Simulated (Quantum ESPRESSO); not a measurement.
# Calculated records

```
! title: Fixed-spin-moment curve of MnSe
! method: LDA; plane waves with GBRV 1.5 LDA potentials, no spin-orbit coupling (and 1 further level or step)
! program: Quantum ESPRESSO 7.5
! settings of one run: GBRV 1.5 LDA, potential files Se: se_lda_v1.uspp.F.UPF, Mn: mn_lda_v1.5.uspp.F.UPF, cutoff 544.23 eV, 8×8×8 k-mesh, 19 bands, fermi-dirac occupations, smearing width 0.1 eV, collinear spin, SCF threshold 4.00e-9, starting moments 4.5 0 μB
! cost: 11 runs, 1.9 min in all on 2 MPI ranks of Intel Xeon 6975P-C (Granite Rapids), shared host (the runs of this entry)
! notes: The database entry behind the starting cell differs from later determinations by our own check (about 0.4 % short). The run is spin-polarised, with a total moment of 4.59 μB a cell (absolute 4.59). The cell holds one seeded atom, so opposed orders, which may lie lower, cannot form in it.
! moment of the free run: 4.59 μB a cell
! energy at zero total moment: 1801 meV a cell over the lowest
! ΔE/ΔM² from the lowest point to 5.43 and to 3.88 μB: 1263 and 277 meV/μB²
CELL_PARAMETERS angstrom
0.00000 2.72000 2.72000
2.72000 0.00000 2.72000
2.72000 2.72000 0.00000
ATOMIC_POSITIONS crystal
Mn 0.00000 0.00000 0.00000
Se 0.50000 0.50000 0.50000
```

```
! title: KCo2Se2: energy against a fixed spin moment
! method: PBEsol; plane waves with GBRV 1.5 PBEsol potentials, no spin-orbit coupling (and 1 further level or step)
! program: Quantum ESPRESSO 7.5
! settings of one run: GBRV 1.5 PBEsol, cutoff 544.23 eV, 8×8×8 k-mesh, 40 bands, fermi-dirac occupations, smearing width 0.136 eV, collinear spin, SCF threshold 1.00e-8, starting moments 0 3 3 0 0 μB
! cost: 8 runs, 40 min in all on 2 MPI ranks of Intel Xeon 6975P-C (Granite Rapids), shared host (the runs of this entry)
! notes: The run is spin-polarised, with a total moment of 2.25 μB a cell (absolute 2.33). All runs start parallel; opposed orders may lie lower.
! moment of the free run: 2.25 μB a cell
! energy at zero total moment: 81.9 meV a cell over the lowest
! ΔE/ΔM² from the lowest point to 2.88 and to 1.73 μB: 42 and 38 meV/μB²
CELL_PARAMETERS angstrom
-1.94881 1.94881 6.67027
1.94881 -1.94881 6.67027
1.94881 1.94881 -6.67027
ATOMIC_POSITIONS crystal
K 0.00000 0.00000 0.00000
Co 0.25000 0.75000 0.50000
Co 0.75000 0.25000 0.50000
Se 0.34907 0.34907 0.00000
Se 0.65093 0.65093 0.00000
```

[Logs and program files are shortened in this print: banners, set-up blocks, solver, clock and traceback lines can be left out without a mark of their own.]

[Logs are printed without paths, hosts, clocks, repeated set-up lines and the standing remarks that a program may print on its own settings, such as how far it seeks lower states.]

[Hosts, paths, dates, database ids (printed as entryN), source tags and the programs' standing remarks are cut or masked in the printed files.]

[Where a cell is said to come from a database of computed structures, the database is the Materials Project.]
